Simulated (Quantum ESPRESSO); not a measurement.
## Bilayer BN: surface electronic structure

How far below the vacuum do the levels of bilayer BN lie, and where along the normal do they sit?

Calculated with Quantum ESPRESSO 7.5; DFT, PBEsol, plane waves, ultrasoft GBRV pseudopotentials, scalar-relativistic.

The database entry behind the starting cell differs from later determinations by our own check (about 0.3 % short, minor phase), so it need not match the best structure at ambient conditions.

## 1. The structure

Symmetry: P6_3/mmc, No. 194, hexagonal system. The conventional cell has a = 2.498 Å, b = 2.498 Å, c = 6.636 Å, α = 90.00°, β = 90.00°, γ = 120.00°. Nearest to N lie 3 B at 1.44 Å. Nearest to B lie 3 N at 1.44 Å. Farther neighbours and most contacts between anions are not listed.

## 2. The crystal that the slab is cut from: self-consistent run

The crystal itself, as given and without relaxation, is the reference for what the surface changes.

scf.in reads:

```
&control
  calculation = 'scf'
  prefix = 'pes'
  outdir = './tmp'
  pseudo_dir = './pp'
  tprnfor = .true.
  tstress = .true.
/
&system
  ibrav = 0
  nat = 4
  ntyp = 2
  ecutwfc = 40.0
  ecutrho = 200.0
  occupations = 'smearing'
  nbnd = 20
  smearing = 'fd'
  degauss = 0.00147
/
&electrons
  conv_thr = 2.4e-08
  mixing_beta = 0.5
  electron_maxstep = 120
/
ATOMIC_SPECIES
N 14.0070 n_pbesol_v1.2.uspp.F.UPF
B 10.8100 b_pbesol_v1.4.uspp.F.UPF
CELL_PARAMETERS angstrom
 2.498240000 0.000000000 0.000000000
 -1.249120000 2.163539305 0.000000000
 0.000000000 0.000000000 6.635700000
ATOMIC_POSITIONS crystal
N 0.666666667 0.333333333 0.250000000
N 0.333333333 0.666666667 0.750000000
B 0.666666667 0.333333333 0.750000000
B 0.333333333 0.666666667 0.250000000
K_POINTS automatic
12 12 4 0 0 0
```

Command:

```sh
> OMP_NUM_THREADS=1 mpirun -n 4 pw.x -nk 4 -in scf.in > scf.out
```

Log:

```text
Program PWSCF v.7.5 starts

     This program is part of the open-source Quantum ESPRESSO suite
     for quantum simulation of materials; please cite
         "P. Giannozzi et al., J. Phys.:Condens. Matter 21 395502 (2009);
         "P. Giannozzi et al., J. Phys.:Condens. Matter 29 465901 (2017);
         "P. Giannozzi et al., J. Chem. Phys. 152 154105 (2020);
          URL
     in publications or presentations arising from this work. More details at

     Parallel version (MPI & OpenMP), running on       4 processor cores
     Number of MPI processes:                 4
     Threads/MPI process:                     1

     MPI processes distributed on     1 nodes
     130755 MiB available memory on the printing compute node when the environment starts

     Current dimensions of program PWSCF are:
     Max number of different atomic species (ntypx) = 10
     Max number of k-points (npk) =  40000
     Max angular momentum in pseudopotentials (lmaxx) =  4
     Message from routine setup:
     using ibrav=0 with symmetry is DISCOURAGED, use correct ibrav instead

     K-points division:     npool     =       4
     Subspace diagonalization in iterative solution of the eigenvalue problem:
     a serial algorithm will be used

     G-vector sticks info
     --------------------
     sticks:   dense  smooth     PW     G-vecs:    dense   smooth      PW
     Sum         313     253     85                11613     8331    1589

     Using Slab Decomposition

     bravais-lattice index     =            0
     lattice parameter (alat)  =       4.7210  a.u.
     unit-cell volume          =     242.0373 (a.u.)^3
     number of atoms/cell      =            4
     number of atomic types    =            2
     number of electrons       =        16.00
     number of Kohn-Sham states=           20
     kinetic-energy cutoff     =      40.0000  Ry
     charge density cutoff     =     200.0000  Ry
     scf convergence threshold =      2.4E-08
     mixing beta               =       0.5000
     number of iterations used =            8  plain     mixing
     Exchange-correlation= SLA  PW   PSX  PSC
                           (   1   4  10   8   0   0   0)

     celldm(1)=   4.720989  celldm(2)=   0.000000  celldm(3)=   0.000000
     celldm(4)=   0.000000  celldm(5)=   0.000000  celldm(6)=   0.000000

     crystal axes: (cart. coord. in units of alat)
               a(1) = (   1.000000   0.000000   0.000000 )
               a(2) = (  -0.500000   0.866025   0.000000 )
               a(3) = (   0.000000   0.000000   2.656150 )

     reciprocal axes: (cart. coord. in units 2 pi/alat)
               b(1) = (  1.000000  0.577350 -0.000000 )
               b(2) = (  0.000000  1.154701  0.000000 )
               b(3) = (  0.000000 -0.000000  0.376485 )

     PseudoPot. # 1 for N  read from file:
     ./pp/n_pbesol_v1.2.uspp.F.UPF
     Pseudo is Ultrasoft + core correction, Zval =  5.0
     Generated by new atomic code, or converted to UPF format
     Using radial grid of  729 points,  4 beta functions with:
                l(1) =   0
                l(2) =   0
                l(3) =   1
                l(4) =   1
     Q(r) pseudized with  8 coefficients,  rinner =    0.900   0.900   0.900

     PseudoPot. # 2 for B  read from file:
     ./pp/b_pbesol_v1.4.uspp.F.UPF
     Pseudo is Ultrasoft + core correction, Zval =  3.0
     Generated by new atomic code, or converted to UPF format
     Using radial grid of  781 points,  4 beta functions with:
                l(1) =   0
                l(2) =   0
                l(3) =   1
                l(4) =   1
     Q(r) pseudized with  8 coefficients,  rinner =    1.100   1.100   1.100

     atomic species   valence    mass     pseudopotential
     N                 5.00    14.00700     N ( 1.00)
     B                 3.00    10.81000     B ( 1.00)

     24 Sym. Ops., with inversion, found (12 have fractional translation)

   Cartesian axes

     site n.     atom                  positions (alat units)
         1        N      tau(   1) = (   0.5000000   0.2886751   0.6640375  )
         2        N      tau(   2) = (  -0.0000000   0.5773503   1.9921124  )
         3        B      tau(   3) = (   0.5000000   0.2886751   1.9921124  )
         4        B      tau(   4) = (  -0.0000000   0.5773503   0.6640375  )

     number of k points=    57  Fermi-Dirac smearing, width (Ry)=  0.0015
                       cart. coord. in units 2pi/alat
        k(    1) = (   0.0000000   0.0000000   0.0000000), wk =   0.0034722
        k(    2) = (   0.0000000   0.0000000   0.0941212), wk =   0.0069444
        k(    3) = (   0.0000000   0.0000000  -0.1882424), wk =   0.0034722
        k(    4) = (   0.0000000   0.0962250   0.0000000), wk =   0.0208333
        k(    5) = (   0.0000000   0.0962250   0.0941212), wk =   0.0416667
        k(    6) = (   0.0000000   0.0962250  -0.1882424), wk =   0.0208333
        k(    7) = (   0.0000000   0.1924501   0.0000000), wk =   0.0208333
        k(    8) = (   0.0000000   0.1924501   0.0941212), wk =   0.0416667
        k(    9) = (   0.0000000   0.1924501  -0.1882424), wk =   0.0208333
        k(   10) = (   0.0000000   0.2886751   0.0000000), wk =   0.0208333
        k(   11) = (   0.0000000   0.2886751   0.0941212), wk =   0.0416667
        k(   12) = (   0.0000000   0.2886751  -0.1882424), wk =   0.0208333
        k(   13) = (   0.0000000   0.3849002   0.0000000), wk =   0.0208333
        k(   14) = (   0.0000000   0.3849002   0.0941212), wk =   0.0416667
        k(   15) = (   0.0000000   0.3849002  -0.1882424), wk =   0.0208333
        k(   16) = (   0.0000000   0.4811252   0.0000000), wk =   0.0208333
[...]
k(   50) = (   0.2500000   0.4330127   0.0941212), wk =   0.0416667
        k(   51) = (   0.2500000   0.4330127  -0.1882424), wk =   0.0208333
        k(   52) = (   0.2500000   0.5292377   0.0000000), wk =   0.0416667
        k(   53) = (   0.2500000   0.5292377   0.0941212), wk =   0.0833333
        k(   54) = (   0.2500000   0.5292377  -0.1882424), wk =   0.0416667
        k(   55) = (   0.3333333   0.5773503   0.0000000), wk =   0.0069444
        k(   56) = (   0.3333333   0.5773503   0.0941212), wk =   0.0138889
        k(   57) = (   0.3333333   0.5773503  -0.1882424), wk =   0.0069444

     Dense  grid:    11613 G-vectors     FFT dimensions: (  24,  24,  60)

     Smooth grid:     8331 G-vectors     FFT dimensions: (  20,  20,  54)

     Estimated max dynamical RAM per process >      16.02 MB

     Estimated total dynamical RAM >      55.56 MB

     Initial potential from superposition of free atoms

[...]
-13.0516 -12.8361  -1.3627   0.1582   3.4063   3.4063   3.4328   3.4328
    10.4836  14.0163  16.2908  16.2908  16.3802  16.3802  17.3018  17.7491
    19.7670  20.8516  27.9203  29.7671

          k = 0.0000 0.0000-0.1882 (  1046 PWs)   bands (ev):

   -12.9464 -12.9464  -0.6641  -0.6641   3.4195   3.4195   3.4195   3.4195
    12.1849  12.1849  16.3350  16.3350  16.3350  16.3350  17.5847  17.5847
    20.1777  20.1777  29.5054  29.5054

          k = 0.0000 0.0962 0.0000 (  1035 PWs)   bands (ev):

   -12.9565 -12.6563  -1.4389   0.7253   2.8401   2.8729   3.1358   3.1777
    10.0142  14.8363  16.1106  16.3092  16.8737  16.9973  17.2915  17.5412
    20.0958  21.0565  27.0640  30.0894

          k = 0.0000 0.0962 0.0941 (  1040 PWs)   bands (ev):

   -12.9149 -12.7028  -1.1764   0.3306   2.8465   2.8713   3.1419   3.1715
    10.7130  14.0685  16.1599  16.2941  16.8913  16.9787  17.3293  17.5071
    20.1507  20.7372  28.0146  30.0089

          k = 0.0000 0.0962-0.1882 (  1036 PWs)   bands (ev):

   -12.8114 -12.8114  -0.4843  -0.4843   2.8607   2.8607   3.1567   3.1567
    12.3606  12.3606  16.2360  16.2360  16.9346  16.9346  17.4195  17.4195
    20.3445  20.3445  29.4672  29.4672

          k = 0.0000 0.1925 0.0000 (  1036 PWs)   bands (ev):

   -12.5518 -12.2661  -0.8793   1.2233   1.4156   1.4560   2.4929   2.5430
    10.6655  14.4667  15.7075  15.8984  16.2080  18.5034  18.6214  18.6455
    20.4273  21.2436  27.5265  27.9394

          k = 0.0000 0.1925 0.0941 (  1033 PWs)   bands (ev):

   -12.5121 -12.3102  -0.6259   0.8248   1.4278   1.4722   2.5001   2.5356
    11.3031  14.0080  15.7705  15.9377  16.2996  17.8420  18.5199  18.6033
    20.7417  21.1966  27.3216  28.5703

          k = 0.0000 0.1925-0.1882 (  1030 PWs)   bands (ev):

[...]
21.0440  21.0440  27.8644  27.8645

          k = 0.0000 0.2887 0.0000 (  1034 PWs)   bands (ev):

[...]
20.9188  22.6867  25.7147  27.0329

          k = 0.0000 0.2887 0.0941 (  1022 PWs)   bands (ev):

[...]
21.2335  22.5407  25.4990  26.6297

          k = 0.0000 0.2887-0.1882 (  1022 PWs)   bands (ev):

[...]
22.0769  22.0769  25.8045  25.8045

          k = 0.0000 0.3849 0.0000 (  1040 PWs)   bands (ev):

[...]
23.4937  24.1318  24.2945  25.8205

          k = 0.0000 0.3849 0.0941 (  1033 PWs)   bands (ev):

[...]
23.4664  23.5723  24.3346  25.2333

          k = 0.0000 0.3849-0.1882 (  1036 PWs)   bands (ev):

[...]
23.4120  23.4120  24.5840  24.5840

          k = 0.0000 0.4811 0.0000 (  1034 PWs)   bands (ev):

[...]
25.1816  25.5754  25.7791  25.8020

          k = 0.0000 0.4811 0.0941 (  1041 PWs)   bands (ev):

[...]
k = 0.0000 0.4811-0.1882 (  1040 PWs)   bands (ev):

[...]
k = 0.0000-0.5774 0.0000 (  1040 PWs)   bands (ev):

[...]
k = 0.0000-0.5774 0.0941 (  1042 PWs)   bands (ev):

[...]
k = 0.0000-0.5774-0.1882 (  1040 PWs)   bands (ev):

[...]
k = 0.0833 0.1443 0.0000 (  1041 PWs)   bands (ev):

[...]
k = 0.0833 0.1443 0.0941 (  1031 PWs)   bands (ev):

[...]
k = 0.0833 0.1443-0.1882 (  1026 PWs)   bands (ev):

[...]
k = 0.0833 0.2406 0.0000 (  1039 PWs)   bands (ev):

[...]
k = 0.0833 0.2406 0.0941 (  1028 PWs)   bands (ev):

[...]
k = 0.0833 0.2406-0.1882 (  1028 PWs)   bands (ev):

[...]
k = 0.0833 0.3368-0.1882 (  1030 PWs)   bands (ev):

[...]
k = 0.0833 0.4330-0.1882 (  1038 PWs)   bands (ev):

[...]
k = 0.0833 0.5292-0.1882 (  1034 PWs)   bands (ev):

[...]
k = 0.1667 0.2887-0.1882 (  1030 PWs)   bands (ev):

[...]
k = 0.1667 0.3849-0.1882 (  1032 PWs)   bands (ev):

[...]
k = 0.1667 0.4811-0.1882 (  1036 PWs)   bands (ev):

[...]
k = 0.1667 0.5774 0.0000 (  1032 PWs)   bands (ev):

[...]
k = 0.1667 0.5774 0.0941 (  1030 PWs)   bands (ev):

[...]
k = 0.1667 0.5774-0.1882 (  1038 PWs)   bands (ev):

[...]
k = 0.2500 0.4330 0.0000 (  1023 PWs)   bands (ev):

[...]
k = 0.2500 0.4330 0.0941 (  1031 PWs)   bands (ev):

[...]
22.2769  23.1179  24.7579  26.0520

          k = 0.2500 0.4330-0.1882 (  1046 PWs)   bands (ev):

[...]
22.2585  22.2585  25.4754  25.4755

          k = 0.2500 0.5292 0.0000 (  1028 PWs)   bands (ev):

[...]
22.7050  24.4149  24.7762  25.4086

          k = 0.2500 0.5292 0.0941 (  1035 PWs)   bands (ev):

[...]
22.8051  23.6349  24.4885  24.9856

          k = 0.2500 0.5292-0.1882 (  1030 PWs)   bands (ev):

    -9.4054  -9.4054  -3.4611  -3.4611  -1.7751  -1.7751   4.3663   4.3663
     9.5357   9.5357  16.7797  16.7797  18.1097  18.1097  21.0602  21.0602
    22.7879  22.7879  24.6997  24.6997

          k = 0.3333 0.5774 0.0000 (  1011 PWs)   bands (ev):

    -9.2043  -9.2043  -3.3641  -3.1983  -2.4245  -2.4245   4.6153   4.6153
     9.5392   9.5392  15.2307  17.8656  17.8656  18.5673  21.2160  22.5077
    22.9663  22.9663  24.4915  24.4915

          k = 0.3333 0.5774 0.0941 (  1035 PWs)   bands (ev):

    -9.2041  -9.2041  -3.3405  -3.2233  -2.4282  -2.4282   4.6570   4.6570
     9.4250   9.4250  15.5550  17.7461  18.1978  18.1978  21.6962  22.4392
    22.8837  22.8837  24.0669  24.0669

          k = 0.3333 0.5774-0.1882 (  1026 PWs)   bands (ev):

    -9.2040  -9.2040  -3.2824  -3.2824  -2.4319  -2.4319   4.7001   4.7001
     9.3125   9.3125  16.4700  16.4700  18.5744  18.5744  22.2014  22.2014
    22.7131  22.7131  23.7164  23.7165

     the Fermi energy is     8.4978 ev

!    total energy              =     -53.28714088 Ry
     estimated scf accuracy    <          3.1E-10 Ry
     smearing contrib. (-TS)   =      -0.00000000 Ry
     internal energy E=F+TS    =     -53.28714088 Ry

     The total energy is F=E-TS. E is the sum of the following terms:
     one-electron contribution =     -16.09097907 Ry
     hartree contribution      =      16.33059932 Ry
     xc contribution           =     -16.78249481 Ry
     ewald contribution        =     -36.74426632 Ry

     convergence has been achieved in   8 iterations

     Forces acting on atoms (cartesian axes, Ry/au):

     atom    1 type  1   force =     0.00000000    0.00000000    0.00000000
     atom    2 type  1   force =    -0.00000000   -0.00000000    0.00000000
     atom    3 type  2   force =    -0.00000000    0.00000000    0.00000000
     atom    4 type  2   force =     0.00000000   -0.00000000    0.00000000

     Total force =     0.000000     Total SCF correction =     0.000000

     Computing stress (Cartesian axis) and pressure

          total   stress  (Ry/bohr**3)                   (kbar)     P=       25.47
   0.00022874  -0.00000000   0.00000000           33.65       -0.00        0.00
  -0.00000000   0.00022874   0.00000000           -0.00       33.65        0.00
   0.00000000   0.00000000   0.00006203            0.00        0.00        9.12

     XML data file, charge density, pseudopotentials, collected wavefunctions

     Called by init_run:

     Called by electrons:

     Called by c_bands:

     Called by *egterg:

     Called by h_psi:
                                        0.00s GPU  (     432 calls)

     General routines

     Parallel routines

=------------------------------------------------------------------------------=
   JOB DONE.
=------------------------------------------------------------------------------=
```

Wall time 9.7 s (4 MPI ranks of Intel Xeon at 2.50GHz (Skylake/Cascade Lake), shared host).

This step gave:

* free energy: -725.0085 eV
* Fermi energy: 8.498 eV
* pressure: 2.547 GPa
* gap on the k-mesh: 4.192 eV

At this level the gap is 4.19 eV on the k-mesh of the self-consistent run, which can miss the band edges.

(Continued in part 2 of 6.)

[Logs are printed without paths, hosts, clocks, repeated set-up lines and the standing remarks that a program may print on its own settings, such as how far it seeks lower states.]

[Hosts, paths, dates, database ids (printed as entryN), source tags and the programs' standing remarks are cut or masked in the printed files.]

[Maps of the electrostatic potential energy from the unnamed code leave out the sawtooth potential of an applied field or a dipole correction, so their vacuum need not be flat; work functions include it.]
